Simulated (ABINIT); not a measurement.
**SrTiO3 (Tausonite): G0W0 with and without spin-orbit coupling**

Is the spin-orbit change of the gap of SrTiO3 (Tausonite) the same in DFT and in GW?

Calculated with ABINIT 10.8.3; PBE and many-body steps on it, plane waves.

**The experiments to reproduce.**

- Gap 3.77 eV: direct gap (M0 critical point); spectroscopic ellipsometry, second-derivative fit; 300 K; bulk crystal (commercial single crystal) (“Optical probe of ferroelectric order in bulk and thin film perovskite titanates”, 2013, arxiv:1309.1245).

### Step 1. Set-up

Symmetry: Pm-3m, No. 221, cubic system. Conventional cell: a = 3.905 Å, b = 3.905 Å, c = 3.905 Å, α = 90.00°, β = 90.00°, γ = 90.00°. Sr has 12 O at 2.76 Å nearest. Nearest to Ti lie 6 O at 1.95 Å. Nearest to O lie 2 Ti at 1.95 Å and 4 Sr at 2.76 Å. Farther neighbours and most contacts between anions are not listed.

The cell and positions come from the Crystallography Open Database and are kept as given unless a step says otherwise.

### Step 2. Empty states on the mesh, 4×4×4 mesh, 79 bands

This step: ABINIT 10.8.3; DFT, PBE, plane waves, norm-conserving pseudopotentials.

The sums over transitions need many empty states on a uniform mesh; this step solves for them.

File run.abi:

```
acell 3*1.0 Angstrom
rprim 
  3.905280000000 0.000000000000 0.000000000000
  0.000000000000 3.905280000000 0.000000000000
  0.000000000000 0.000000000000 3.905280000000
ntypat 3
znucl 38 22 8
natom 5
typat 1 2 3 3 3
xred 
  0.500000000000 0.500000000000 0.500000000000
  0.000000000000 0.000000000000 0.000000000000
  0.500000000000 0.000000000000 0.000000000000
  0.000000000000 0.500000000000 0.000000000000
  0.000000000000 0.000000000000 0.500000000000
pp_dirpath "pseudos"
pseudos "Sr.upf, Ti.upf, O.upf"
ecut 38
ngkpt 4 4 4
nshiftk 1
shiftk 0 0 0
kptopt 1
chksymbreak 0
iscf -2
irdden 1
istwfk *1
nband 79
nbdbuf 6
tolwfr 1e-09
nstep 60
prtvol 0
indata_prefix "in"
outdata_prefix "out"
tmpdata_prefix "tmp"
```

Command:

```console
$ OMP_NUM_THREADS=1 mpirun -n 8 abinit run.abi > log
```

Numbers of over 12 decimals in the logs are rounded to 6 here.

Output:

```text
.Version 10.8.3 of ABINIT. v10.8.2 released Aug 2026.

 Symmetries : space group Pm -3 m (#221); Bravais cP (primitive cubic)
[... echo of the input left out ...]
== DATASET  1 ==================================================================
-   mpi_nproc: 8, omp_nthreads: 1 (-1 if OMP is not activated)
-    --> not optimal distribution: autoparal keyword recommended in input file <--

--- !DatasetInfo
iteration_state: {dtset: 1, }
dimensions: {natom: 5, nkpt: 10, mband: 79, nsppol: 1, nspinor: 1, nspden: 1, mpw: 4632, }
cutoff_energies: {ecut:  38.0, pawecutdg:  -1.0, }
[...]
1.59114    1.59114    1.59114    1.63120    1.63120    1.66781    1.66781    1.66781
   1.68899    1.69033    1.77284    1.78732    1.78732    1.78732    1.92416    1.92416
   1.92416    1.92556    1.92556    1.95122    1.95122    1.95122    2.02822
 prteigrs : prtvol=0 or 1, do not print more k-points.

== END DATASET(S) ==============================================================
================================================================================

 -outvars: echo values of variables after computation  --------
            nband          79
             nkpt          10
          spgroup         221
 [... the other variables as echoed above ...]

 Calculation completed.
```

The job ended after 23 s (8 MPI ranks of Arm Neoverse V2, shared host; peak memory 0.57 GiB).

This step gave:

* gap: 1.908 eV
* k of the valence top: 0.5, 0.5, 0.5
* k of the conduction bottom: 0, 0, 0
* least direct gap: 2.263 eV
* k points computed: 10
* lowest point of the top converged band, above the valence top: 43.96 eV

On this mesh the gap is 1.908 eV.

The density comes from a self-consistent run that is not shown.

### Step 3. Screening, 4×4×4 mesh, 73 bands, screening to 119.7 eV

The RPA dielectric matrix is built and inverted for each q.

This step: RPA screening on PBE, plane waves, norm-conserving pseudopotentials.

Edit run.abi of step 2 so:

```diff
@@ -23,10 +23,11 @@
 chksymbreak 0
-iscf -2
-irdden 1
 istwfk *1
-nband 79
-nbdbuf 6
-tolwfr 1e-09
-nstep 60
-prtvol 0
+occopt 1
+irdwfk 1
+optdriver 3
+nband 73
+ecuteps 4.4
+inclvkb 0
+awtr 1
+symchi 1
 indata_prefix "in"
```

Output:

```text
.Version 10.8.3 of ABINIT. v10.8.2 released Aug 2026.

 Symmetries : space group Pm -3 m (#221); Bravais cP (primitive cubic)
[... echo of the input left out ...]
== DATASET  1 ==================================================================
-   mpi_nproc: 8, omp_nthreads: 1 (-1 if OMP is not activated)

--- !DatasetInfo
iteration_state: {dtset: 1, }
dimensions: {natom: 5, nkpt: 10, mband: 73, nsppol: 1, nspinor: 1, nspden: 1, mpw: 4632, }
cutoff_energies: {ecut:  38.0, pawecutdg:  -1.0, }
electrons: {nelect:   4.00000000E+01, charge:   0.00000000E+00, occopt:   1.00000000E+00, tsmear:   1.00000000E-02, }

 SCREENING: Calculation of the susceptibility and dielectric matrices

 Based on a program developped by R.W. Godby, V. Olevano, G. Onida, and L. Reining.
 Incorporated in ABINIT by V. Olevano, G.-M. Rignanese, and M. Torrent.
.Using double precision arithmetic ; gwpc =  8

[... cell and pseudopotentials left out ...]
--------------------------------------------------------------------------------

 ==== K-mesh for the wavefunctions ====
 Number of points in the irreducible wedge :    10
[... list of points left out ...]
 Together with 48 symmetry operations and time-reversal symmetry
 yields    64 points in the full Brillouin Zone.

 ==== Q-mesh for the screening function ====
 Number of points in the irreducible wedge :    10
[... list of points left out ...]
 Together with 48 symmetry operations and time-reversal symmetry
 yields    64 points in the full Brillouin Zone.

 setmesh: FFT mesh size selected  =    27x   27x   27
          total number of points  =        19683

 vcoul_init : cutoff-mode = AUXILIARY_FUNCTION
 q-points for optical limit:   1
     1)      0.000010    0.000020    0.000030

- screening: taking advantage of time-reversal symmetry
- Maximum band index for partially occupied states nbvw = 20
- Remaining bands to be divided among processors   nbcw = 53
- Number of bands treated by each node ~6

 Number of electrons calculated from density =   40.0000; Expected =   40.0000
 average of density, n =  0.099519
 r_s =    1.3387
 omega_plasma =   30.4305 [eV]

 calculating chi0 at frequencies [eV] :
  1    0.000000E+00    0.000000E+00
  2    0.000000E+00    3.043050E+01

--------------------------------------------------------------------------------
  q-point number  1        q = ( 0.000000, 0.000000, 0.000000) [r.l.u.]
--------------------------------------------------------------------------------
[... chi0 elements left out ...]
 For q-point:  0.000010 0.000020 0.000030
  dielectric constant =   7.4580
  dielectric constant without local fields =   7.9010

  Average fulfillment of the sum rule on Im[epsilon] for q-point    1 :     47.87  [%]
[... wings left out ...]
  q-point number  2        q = ( 0.250000, 0.000000, 0.000000) [r.l.u.]
--------------------------------------------------------------------------------
[... chi0 elements left out ...]
  Average fulfillment of the sum rule on Im[epsilon] for q-point    2 :     64.47  [%]

 [... 8 further q-points ...]
```

Wall time 15 s (8 MPI ranks); peak memory 1.4 GiB; 2 min of CPU time.

This step gave:

- ε∞ with local fields, on this mesh, along the program's q direction: 7.458
- the same without local fields: 7.901
- plasma frequency: 30.43 eV
- plane waves in the screening matrix: 179

Local fields lower ε∞ by 6 %. On a Γ-centred mesh this coarse the value itself is usually too large, while a short band sum pulls it down.

### Step 4. Scalar-relativistic

The self-energy is evaluated for the states that the input lists, and the levels follow from it, in one-shot runs by the linearised quasiparticle equation.

This step: G0W0 on PBE, plane waves, norm-conserving pseudopotentials.

Edit run.abi of step 3 so:

```diff
@@ -26,8 +26,17 @@
 irdwfk 1
-optdriver 3
+optdriver 4
 nband 73
+gwcalctyp 0
+ecutsigx 38
+symsigma 1
+nkptgw 2
+kptgw 
+  0.5000000000 0.5000000000 0.5000000000
+  0.0000000000 0.0000000000 0.0000000000
+bdgw 
+  18 23
+  18 23
 ecuteps 4.4
-inclvkb 0
-awtr 1
-symchi 1
+irdscr 1
+ppmodel 1
 indata_prefix "in"
```

Output:

```text
.Version 10.8.3 of ABINIT. v10.8.2 released Aug 2026.

 Symmetries : space group Pm -3 m (#221); Bravais cP (primitive cubic)
[... echo of the input left out ...]
== DATASET  1 ==================================================================
-   mpi_nproc: 8, omp_nthreads: 1 (-1 if OMP is not activated)

--- !DatasetInfo
iteration_state: {dtset: 1, }
dimensions: {natom: 5, nkpt: 10, mband: 73, nsppol: 1, nspinor: 1, nspden: 1, mpw: 4632, }
cutoff_energies: {ecut:  38.0, pawecutdg:  -1.0, }
electrons: {nelect:   4.00000000E+01, charge:   0.00000000E+00, occopt:   1.00000000E+00, tsmear:   1.00000000E-02, }

 SIGMA: Calculation of the GW corrections

 Based on a program developped by R.W. Godby, V. Olevano, G. Onida, and L. Reining.
 Incorporated in ABINIT by V. Olevano, G.-M. Rignanese, and M. Torrent.
.Using double precision arithmetic ; gwpc =  8

[... cell and pseudopotentials left out ...]
--------------------------------------------------------------------------------

 ==== K-mesh for the wavefunctions ====
 Number of points in the irreducible wedge :    10
[... list of points left out ...]
 Together with 48 symmetry operations and time-reversal symmetry
 yields    64 points in the full Brillouin Zone.

 ==== Q-mesh for screening function ====
 Number of points in the irreducible wedge :    10
[... list of points left out ...]
 Together with 48 symmetry operations and time-reversal symmetry
 yields    64 points in the full Brillouin Zone.

 vcoul_init : cutoff-mode = AUXILIARY_FUNCTION
 q-points for optical limit:   1
     1)      0.000010    0.000020    0.000030
 setmesh: FFT mesh size selected  =    45x   45x   45
          total number of points  =        91125

 Number of electrons calculated from density =   40.0000; Expected =   40.0000
 average of density, n =  0.099519
 r_s =    1.3387
 omega_plasma =   30.4305 [eV]

 === KS Band Gaps ===
  >>>> For spin  1
   Minimum direct gap =   2.2628 [eV], located at k-point      :   0.0000  0.0000  0.0000
   Fundamental gap    =   1.9077 [eV], Top of valence bands at :   0.5000  0.5000  0.5000
                                       Bottom of conduction at :   0.0000  0.0000  0.0000
 SIGMA fundamental parameters:
 PLASMON POLE MODEL  1
 number of plane-waves for SigmaX                 4457
 number of plane-waves for SigmaC and W            179
 number of plane-waves for wavefunctions          4457
 number of bands                                    73
 number of independent spin polarizations            1
 number of spinorial components                      1
 number of k-points in IBZ                          10
 number of q-points in IBZ                          10
 number of symmetry operations                      48
 number of k-points in BZ                           64
 number of q-points in BZ                           64
 number of frequencies for dSigma/dE                 9
 frequency step for dSigma/dE [eV]                0.25
 number of omega for Sigma on real axis              0
 max omega for Sigma on real axis  [eV]           0.00
 zcut for avoiding poles [eV]                     0.10

 EPSILON^-1 parameters (SCR file):
 dimension of the eps^-1 matrix on file            179
 dimension of the eps^-1 matrix used               179
 number of plane-waves for wavefunctions          4457
 number of bands                                    73
 number of q-points in IBZ                          10
 number of frequencies                               2
 number of real frequencies                          1
 number of imag frequencies                          1

 matrix elements of self-energy operator (all in [eV])

 Perturbative Calculation

--- !SelfEnergy_ee
iteration_state: {dtset: 1, }
kpoint     : [   0.500,    0.500,    0.500, ]
spin       : 1
KS_gap     :    4.517
QP_gap     :    6.453
Delta_QP_KS:    1.936
data: !SigmaeeData |
     Band     E0 <VxcDFT>   SigX SigC(E0)      Z dSigC/dE  Sig(E)    E-E0       E
       18   6.925 -20.195 -25.189   5.275   0.771  -0.298 -19.978   0.216   7.142
       19   6.925 -20.195 -25.189   5.275   0.771  -0.298 -19.978   0.216   7.142
       20   6.925 -20.195 -25.189   5.275   0.771  -0.298 -19.978   0.216   7.142
       21  11.442 -21.983 -12.959  -6.118   0.741  -0.350 -19.831   2.152  13.594
       22  11.442 -21.983 -12.959  -6.118   0.741  -0.350 -19.831   2.152  13.594
       23  11.442 -21.983 -12.959  -6.118   0.741  -0.350 -19.831   2.152  13.594

--- !SelfEnergy_ee
iteration_state: {dtset: 1, }
kpoint     : [   0.000,    0.000,    0.000, ]
spin       : 1
KS_gap     :    2.263
QP_gap     :    3.885
Delta_QP_KS:    1.622
data: !SigmaeeData |
     Band     E0 <VxcDFT>   SigX SigC(E0)      Z dSigC/dE  Sig(E)    E-E0       E
[...]
21   8.833 -18.883 -11.450  -5.111   0.785  -0.273 -17.059   1.824  10.657
       22   8.833 -18.883 -11.450  -5.111   0.785  -0.273 -17.059   1.824  10.657
       23   8.833 -18.883 -11.450  -5.111   0.785  -0.273 -17.059   1.824  10.657

== END DATASET(S) ==============================================================
================================================================================

 -outvars: echo values of variables after computation  --------
           etotal      0.0000000000E+00
            nband          73
             nkpt          10
          spgroup         221
 [... the other variables as echoed above ...]

 Calculation completed.
```

Elapsed: 5.3 s, on 8 MPI ranks; peak memory 1.6 GiB.

This step gave:

| Item | Value |
| --- | --- |
| G0W0 gap on the points computed | 3.515 eV |
| starting gap on the mesh | 1.908 eV |
| k of the valence top | 0.5, 0.5, 0.5 |
| k of the conduction bottom | 0, 0, 0 |
| Z at the valence top | 0.771 |
| Z at the conduction bottom | 0.785 |
| least direct G0W0 gap on the computed points | 3.885 eV |

The gap on the mesh goes from 1.91 eV to 3.51 eV, a correction of +1.61 eV.

### Step 5. Empty states on the mesh, 4×4×4 mesh, 160 bands

This step: DFT, PBE with spin-orbit coupling, plane waves, norm-conserving pseudopotentials.

Edit run.abi of step 4 so:

```diff
@@ -18,2 +18,3 @@
 ecut 38
+nspinor 2
 ngkpt 4 4 4
@@ -23,20 +24,10 @@
 chksymbreak 0
+iscf -2
+irdden 1
 istwfk *1
-occopt 1
-irdwfk 1
-optdriver 4
-nband 73
-gwcalctyp 0
-ecutsigx 38
-symsigma 1
-nkptgw 2
-kptgw 
-  0.5000000000 0.5000000000 0.5000000000
-  0.0000000000 0.0000000000 0.0000000000
-bdgw 
-  18 23
-  18 23
-ecuteps 4.4
-irdscr 1
-ppmodel 1
+nband 160
+nbdbuf 14
+tolwfr 1e-09
+nstep 60
+prtvol 0
 indata_prefix "in"
```

Output:

```text
.Version 10.8.3 of ABINIT. v10.8.2 released Aug 2026.

 Symmetries : space group Pm -3 m (#221); Bravais cP (primitive cubic)
[... echo of the input left out ...]
== DATASET  1 ==================================================================
-   mpi_nproc: 8, omp_nthreads: 1 (-1 if OMP is not activated)
-    --> not optimal distribution: autoparal keyword recommended in input file <--

--- !DatasetInfo
iteration_state: {dtset: 1, }
dimensions: {natom: 5, nkpt: 10, mband: 160, nsppol: 1, nspinor: 2, nspden: 1, mpw: 4632, }
cutoff_energies: {ecut:  38.0, pawecutdg:  -1.0, }
[...]
1.92556    1.92556    1.92599    1.92599    1.92599    1.92599    1.95117    1.95117
   1.95117    1.95117    1.95118    1.95118    2.02823    2.02825    2.02828    2.02838
 prteigrs : prtvol=0 or 1, do not print more k-points.

== END DATASET(S) ==============================================================
================================================================================

 -outvars: echo values of variables after computation  --------
            nband         160
             nkpt          10
          spgroup         221
 [... the other variables as echoed above ...]

 Calculation completed.
```

The job ended after 2.1 min (8 MPI ranks; peak memory 0.84 GiB).

Numbers from this step:

```
gap                                                           : 1.874 eV
k of the valence top                                          : 0.5, 0.5, 0.5
k of the conduction bottom                                    : 0, 0, 0
least direct gap                                              : 2.214 eV
k points computed                                             : 10
lowest point of the top converged band, above the valence top : 43.95 eV
```

On this mesh the gap is 1.874 eV.

The density comes from a self-consistent run that is not shown, made with spin-orbit coupling and fully relativistic files.

### Step 6. Screening, 4×4×4 mesh, 146 bands, screening to 119.7 eV

This step: RPA screening on PBE with spin-orbit coupling, plane waves, norm-conserving pseudopotentials.

Edit run.abi of step 5 so:

```diff
@@ -24,10 +24,11 @@
 chksymbreak 0
-iscf -2
-irdden 1
 istwfk *1
-nband 160
-nbdbuf 14
-tolwfr 1e-09
-nstep 60
-prtvol 0
+occopt 1
+irdwfk 1
+optdriver 3
+nband 146
+ecuteps 4.4
+inclvkb 0
+awtr 1
+symchi 1
 indata_prefix "in"
```

Output:

```text
.Version 10.8.3 of ABINIT. v10.8.2 released Aug 2026.

 Symmetries : space group Pm -3 m (#221); Bravais cP (primitive cubic)
[... echo of the input left out ...]
== DATASET  1 ==================================================================
-   mpi_nproc: 8, omp_nthreads: 1 (-1 if OMP is not activated)

--- !DatasetInfo
iteration_state: {dtset: 1, }
dimensions: {natom: 5, nkpt: 10, mband: 146, nsppol: 1, nspinor: 2, nspden: 1, mpw: 4632, }
cutoff_energies: {ecut:  38.0, pawecutdg:  -1.0, }
electrons: {nelect:   4.00000000E+01, charge:   0.00000000E+00, occopt:   1.00000000E+00, tsmear:   1.00000000E-02, }

 SCREENING: Calculation of the susceptibility and dielectric matrices

 Based on a program developped by R.W. Godby, V. Olevano, G. Onida, and L. Reining.
 Incorporated in ABINIT by V. Olevano, G.-M. Rignanese, and M. Torrent.
.Using double precision arithmetic ; gwpc =  8

[... cell and pseudopotentials left out ...]
--------------------------------------------------------------------------------

 ==== K-mesh for the wavefunctions ====
 Number of points in the irreducible wedge :    10
[... list of points left out ...]
 Together with 48 symmetry operations and time-reversal symmetry
 yields    64 points in the full Brillouin Zone.

 ==== Q-mesh for the screening function ====
 Number of points in the irreducible wedge :    10
[... list of points left out ...]
 Together with 48 symmetry operations and time-reversal symmetry
 yields    64 points in the full Brillouin Zone.

 setmesh: FFT mesh size selected  =    27x   27x   27
          total number of points  =        19683

 vcoul_init : cutoff-mode = AUXILIARY_FUNCTION
 q-points for optical limit:   1
     1)      0.000010    0.000020    0.000030

- screening: taking advantage of time-reversal symmetry
- Maximum band index for partially occupied states nbvw = 40
- Remaining bands to be divided among processors   nbcw = 106
- Number of bands treated by each node ~13

 Number of electrons calculated from density =   40.0000; Expected =   40.0000
 average of density, n =  0.099519
 r_s =    1.3387
 omega_plasma =   30.4305 [eV]

 calculating chi0 at frequencies [eV] :
  1    0.000000E+00    0.000000E+00
  2    0.000000E+00    3.043050E+01

--------------------------------------------------------------------------------
  q-point number  1        q = ( 0.000000, 0.000000, 0.000000) [r.l.u.]
--------------------------------------------------------------------------------
[... chi0 elements left out ...]
 For q-point:  0.000010 0.000020 0.000030
  dielectric constant =   7.5052
  dielectric constant without local fields =   7.9498

  Average fulfillment of the sum rule on Im[epsilon] for q-point    1 :     47.89  [%]
[... wings left out ...]
  q-point number  2        q = ( 0.250000, 0.000000, 0.000000) [r.l.u.]
--------------------------------------------------------------------------------
[... chi0 elements left out ...]
  Average fulfillment of the sum rule on Im[epsilon] for q-point    2 :     64.53  [%]

 [... 8 further q-points ...]
```

It took 1.9 min on 8 MPI ranks; peak memory 3.8 GiB.

This step gave:

- ε∞ with local fields, on this mesh, along the program's q direction: 7.505
- the same without local fields: 7.950
- plasma frequency: 30.43 eV
- plane waves in the screening matrix: 179

(Continued in part 2 of 2.)

[Paths, hosts, dates, memory and timing lines, banners, echoed tables and standing remarks are left out of the program output.]

[Logs are printed without paths, hosts, clocks, repeated set-up lines and the standing remarks that a program may print on its own settings, such as how far it seeks lower states.]

[Runs of the session that timed out or met a known fault of the program may be left out.]

[Hosts, paths, dates, database ids (printed as entryN), source tags and the programs' standing remarks are cut or masked in the printed files.]

[G0W0 gaps are taken among the corrected bands and points alone; a level outside them can change the order at an edge.]

[Where the unnamed code stands beside ABINIT at settings called matched, ABINIT's density can come from a denser mesh and the files from another edition; pairs whose starting gaps differed by over 0.03 eV were left out, so agreement reads better than it is.]
